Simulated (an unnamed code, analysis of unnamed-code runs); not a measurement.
# V_F (site 2) in SrMgF4 (Cmc2_1): charge-transition levels and formation energies

Wanted: the transition levels of a vacancy in SrMgF4 (Cmc2_1), from a cell of 216 host atoms with 1 F taken out.

Program: the unnamed code. Level of theory: place-levels on PBEsol runs: charge-transition levels and formation energies with image-charge correction and potential alignment at the atomic sites. Results are calculated unless marked as measured.

**1. Starting point**

The cell holds 215 atoms: 36 Sr, 36 Mg and 143 F. Its edges and angles: a = 11.789 Å, b = 16.816 Å, c = 15.006 Å, α = 90.0°, β = 105.2°, γ = 90.0°. It derives from SrMgF4 (space group Cmc2_1). Nearest the centre at fractional (0.280, 0.397, 0.339): Mg4 at 1.96 Å, Sr97 at 2.48 Å, Sr26 at 2.48 Å, F10 at 2.75 Å, F30 at 2.78 Å, F104 at 2.79 Å, F32 at 2.79 Å, F83 at 2.85 Å.

The host's dielectric constants go in as inputs: (2.24, 2.16, 2.21) for the electrons alone, (7.57, 17.43, 8.17) with the ions, computed on the host (DFPT, PBEsol).

The cell's shortest repeat is 11.8 Å.

**2. The runs of each charge state**

A transition level is the Fermi level at which two charge states cost the same, so each charge needs its own total energy, at its own relaxed structure.

Each atom starts 0.08 Å or so off its site in a random direction. Forces are taken at the zone centre alone. The cell holds 1 electron fewer than the neutral one, with a uniform background that keeps it neutral on the whole.

The sampling was tested on the host first: at the k-points planned (1x1x1 Gamma-centred) its energy lies 0.000 eV an atom from the dense-mesh value, under the bound of 0.02 eV set for this test; that bounds the host's error, not the defect's.

One of the inputs; charge, spin and start change from state to state.

Input file qp1.relax_smeared/input.yaml:

```yaml
crystal:
  lattice:
    - [3.92954241, 0.0, 0.0]
    - [0.0, 0.0, -5.60544455]
    - [-1.96477121, 7.24099397, 0.0]
  atoms:
    - { symbol: Sr, position: [0.65978086, 0.96071769, 0.31956173] }
    - { symbol: Sr, position: [0.34021914, 0.46071769, 0.68043828] }
    - { symbol: Mg, position: [0.08398641, 0.40507463, 0.16797282] }
    - { symbol: Mg, position: [0.91601359, 0.90507463, 0.83202718] }
    - { symbol: F, position: [0.16138361, 0.69183168, 0.32276723] }
    - { symbol: F, position: [0.83861639, 0.19183168, 0.67723277] }
    - { symbol: F, position: [0.96475312, 0.56635698, 0.92950623] }
    - { symbol: F, position: [0.03524688, 0.06635698, 0.07049377] }
    - { symbol: F, position: [0.20213449, 0.21277223, 0.40426898] }
    - { symbol: F, position: [0.79786551, 0.71277223, 0.59573102] }
    - { symbol: F, position: [0.58582845, 0.38026579, 0.17165689] }
    - { symbol: F, position: [0.41417155, 0.88026579, 0.82834311] }
  supercell: [3, 3, 2]
  defects: [{ vacancy: 29 }]
total_charge: 1
basis:
  ecutwfc: 420
  xc_grid: 2
hamiltonian:
  xc: pbesol
kpoints:
  mp_grid: { grid: [1, 1, 1] }
scf:
  occupations: { method: fermi_dirac, width: 0.01 }
  max_iter: 80
output:
  forces: true
  charged_corrections: { epsilon: [2.24, 2.16, 2.21], static_epsilon: [7.57, 17.43, 8.17] }
relax:
  f_tol: 0.01
  max_steps: 80
  random_displacement: { amplitude: 0.08, seed: 7 }
checkpoint:
  write: "../qp1.relax_smeared.run"
  compress: false
  write_wavefunctions: true
  write_every: 100000
```

Run with:

```console
$ dft run input.yaml --threads 12 --pin off --max-ram 56524MiB --backend cuda --events-out ev --progress --plain --runs-dir out --max-vram 78GiB
```

The run of this state that the levels use, under PBEsol:

Input file qp1.point/input.yaml:

```yaml
crystal:
  checkpoint: "../qp1.relax_smeared.run"
  host: checkpoint
total_charge: 1
basis:
  ecutwfc: 420
  xc_grid: 2
hamiltonian:
  xc: pbesol
kpoints:
  mp_grid: { grid: [1, 1, 1] }
scf:
  occupations: { method: fermi_dirac, width: 0.01 }
  max_iter: 80
output:
  forces: true
  eigenvalues: true
  charged_corrections:
    epsilon: [2.24, 2.16, 2.21]
    static_epsilon: [7.57, 17.43, 8.17]
    defect_position: [0.279539, 0.397277, 0.338616]
  eigenstates: { localisation: true }
  populations: true
  band_densities: [{ bands: [v1, v1] }, { bands: [c1, c1] }]
  write_density: true
  write_potential: true
  volumetric_format: npy
checkpoint:
  read: "../qp1.relax_smeared.run"
  write: "../qp1.point.run"
  compress: false
  write_wavefunctions: false
  write_every: 100000
```

Relaxations under PBEsol at the zone centre alone; times on 1 × NVIDIA GB200 with 12 threads of Arm Neoverse V2, shared host:

```
charge  moment (μB)  occupations    outcome  steps  largest displacement against the far atoms (Å)  time
    +1            0  fermi-dirac  converged      4                                            0.38  12 s
     0            1  fermi-dirac  converged      5                                            0.15  20 s
```

Single points under PBEsol at the zone centre alone; times on 1 × NVIDIA GB200 with 12 threads of Arm Neoverse V2, shared host:

```
charge  moment (μB)  occupations    outcome  time
    +1            0  fermi-dirac  converged   5 s
     0            1  fermi-dirac  converged  16 s
```

Distances (Å) from the ideal centre to the nearest atoms after relaxation with PBEsol:

```
charge  moment (μB)       1.       2.       3.      4.      5.       6.
     0            1  Mg 1.95  Sr 2.52  Sr 2.53  F 2.72  F 2.73   F 2.74
    +1            0  Mg 2.14   F 2.55   F 2.57  F 2.58  F 2.59  Sr 2.61
```

**3. Levels against the band edges, PBEsol**

A charged cell interacts with its images and the background, and its potential has another zero than the host's. place-levels removes the first by a point-charge model, screened by the static dielectric constant since the ions have relaxed around the charge, and the second by comparing potentials at atoms far from the defect.

The host is a run of the defect-free crystal in the same cutoffs, grids and k-points, so that basis and sampling errors cancel in part in the differences. Its band edges come from a run of the primitive cell that searches the zone for them. The host is run in a cell of 36 atoms on a matching mesh. Chemical potentials are energies per atom of F (F2 molecule), run with the same functional and cutoff.

Input file levels.point.yaml:

```yaml
host:
  run: host.point.run
  levels_from: { run: edges.point.run }
states: [qp1.point.run, q0_M1.point.run]
geometry_from:
  qp1.point.run: qp1.relax_smeared.run
  q0_M1.point.run: q0_M1.relax_smeared.run
  host.point.run: host.relax.run
chemical_potentials:
  F:
    energy: -797.642924
    dataset: <sha256 of the dataset>
epsilon: [2.24, 2.16, 2.21]
static_epsilon: [7.57, 17.43, 8.17]
vertical:
  - { from: qp1.point.run, to: qp1.point_neutral.run }
```

Run with:

```console
$ dft place-levels levels.point.yaml -- --threads 12 --pin off --max-ram 56524MiB --backend cuda --max-vram 78GiB
```

Numbers of over 12 decimals in the logs are rounded to 6 here.

The program printed:

```text
[... repeated set-up lines and file paths are left out, and long positions are rounded to six places ...]
(+1/0) 5.828 eV above the valence edge, 0.972 eV under the conduction edge
formation energy of charge +1: +0.720 eV with the Fermi level at the valence edge
formation energy of charge 0: +6.548 eV with the Fermi level at the valence edge
vertical +1 to 0: no energy, since no alignment is typed
  the change from vertical[0].from (qp1.point.run) to vertical[0].to (qp1.point_neutral.run): by its potential at epsilon [2.24, 2.16, 2.21] it stands at 0.291 0.397 0.357, with an rms radius of about 6.0 Å (2.9 3.9 3.5 Å across the planes of the cell's [...]
  edges by pbesol of host.levels_from (edges.point.run), its mesh sampled to repeats of 27.51 Å (the valence edge +0.041 eV and the conduction edge -0.000 eV from those of the host's own run), gap 6.800 eV; the host is sampled to repeats of 11.79 Å
  the defect's cells are sampled to repeats of 11.79 Å, like sampling
  charge +1: -309422.9272 eV with its correction of +0.105 eV, at epsilon [7.57, 17.43, 8.17], aligned at sites: -0.0267 eV, mean over 152 atomic sites at or beyond 5.89 Å from the defect at [0.2795, 0.3973, 0.3386], with +0.001417 for the charge's moments [...]
  charge 0: +0.000 eV for its dipole among its images, +0.001 omitted
  of states[0] (qp1.point.run): it parts from the run at its places by a charge that spreads by about 2.9 Å along one vector (2 Å or more is wide), by its potential at epsilon [2.24, 2.16, 2.21], taken for that of held ions (one typed too small widens it), [...]
  of states[1] (q0_M1.point.run): its only k-point is the zone centre, where a defect's energies can be off by tenths of an eV or more: see "From the zone centre to a mesh" in the quickstart; [...]
  of vertical[0].from (qp1.point.run): its only k-point is the zone centre, where a defect's energies can be off by tenths of an eV or more: see "From the zone centre to a mesh" in the quickstart; [...]
  of vertical[0].to (qp1.point_neutral.run): its only k-point is the zone centre, where a defect's energies can be off by tenths of an eV or more: see "From the zone centre to a mesh" in the quickstart; [...]
```

It took 0.39 s on 12 threads of Arm Neoverse V2, shared host.

Levels between the charges placed, in eV above the valence top:

```
        gap (eV)  (+1/0)
PBEsol      6.80    5.83
```

Corrections by state:

```
charge  moment (μB)  image terms and alignment (eV)  band filling (eV)                                ε used  over the lowest of its charge, as the program ranks them, band filling apart (eV)
    +1          0.0                           0.105                  -  principal values (7.57, 8.17, 17.43)                                                                              0.000
     0          1.0                           0.000                  -                                     -                                                                              0.000
```

The charged structures listed were also run neutral, and place-levels reads from each pair, by the potential or the spins, how wide the charge is by which they differ; that can be the carrier of either run.

```
charge  rms radius (Å)  spread where it is widest against the cell (Å)  wide from (Å)  reading
    +1             6.0                                            2.85           1.97     wide
```

The neutral runs of these pairs need not share the spin of the lowest neutral state, and very wide values only mean spread over the cell.

From the program's caveats on the states, each cut to its opening words:

- charge +1: it parts from the run at its places by a charge that spreads by about 2.9 Å along one vector (2 Å or more is wide), by its potential at epsilon [2.24, 2.16, [...]
- charge +1, 0 (1 μB): its only k-point is the zone centre, where a defect's energies can be off by tenths of an eV or more
- charge +1: its displacements don't fall off away from the defect: farther atoms stand 0.043 Å off the host's places
- charge 0 (1 μB): its displacements don't fall off away from the defect: farther atoms stand 0.013 Å off the host's places

Chemical potentials of the elements' reference phases, run alike. Formation energy by charge state (elemental references; gap 6.80 eV):

```
charge  at valence top (eV)  at conduction bottom (eV)  correction included (eV)
    +1                 0.72                       7.52                      0.10
     0                 6.55                       6.55                      0.00
```

```csv
Fermi level (eV),lowest formation energy (eV)
0.00,0.72
0.62,1.34
1.24,1.96
1.85,2.57
2.47,3.19
3.09,3.81
3.71,4.43
4.33,5.05
4.95,5.67
5.56,6.28
6.18,6.55
6.80,6.55
```

**4. Outcome**

| Item | Value |
| --- | --- |
| gap of the host | 6.80 eV (PBEsol) |
| level (plus 1/0) | 5.83 eV above the valence top |
| lowest of the charges placed, just above the valence top (0.02 eV) | +1 |
| lowest of the charges placed, just below the conduction bottom (0.02 eV) | 0 |
| lowest formation energy at mid-gap of the charges run, elemental references | 4.12 eV |

In words: Of the charges placed (0 and +1), the lowest changes at 5.83 eV (+1/0) above the valence top, in a gap of 6.80 eV. Charges above +1 and below 0 were not placed, so these runs say nothing of levels that involve them. States placed: +1 at 0 μB; 0 at 1 μB. Other spin states or structures, where not listed, weren't placed. Limits: PBEsol makes the gap too small and tends to spread out bound carriers; where a gas molecule sets a chemical potential or the host's formation energy, its binding is uncorrected.

[Logs are printed without paths, hosts, clocks, repeated set-up lines and the standing remarks that a program may print on its own settings, such as how far it seeks lower states.]

[Hosts, paths, dates, database ids (printed as entryN), source tags and the programs' standing remarks are cut or masked in the printed files.]

[Where a table of states has a column of steps, it counts the stored structures, which are thinned; the runs took as many ionic steps or more.]

[A defect's name tells the site on which it was built; relaxed atoms can leave that site.]

[For some hosts the program warned that the k-mesh of the response run may be too coarse for force constants and the static dielectric constant; such warnings are not shown here.]
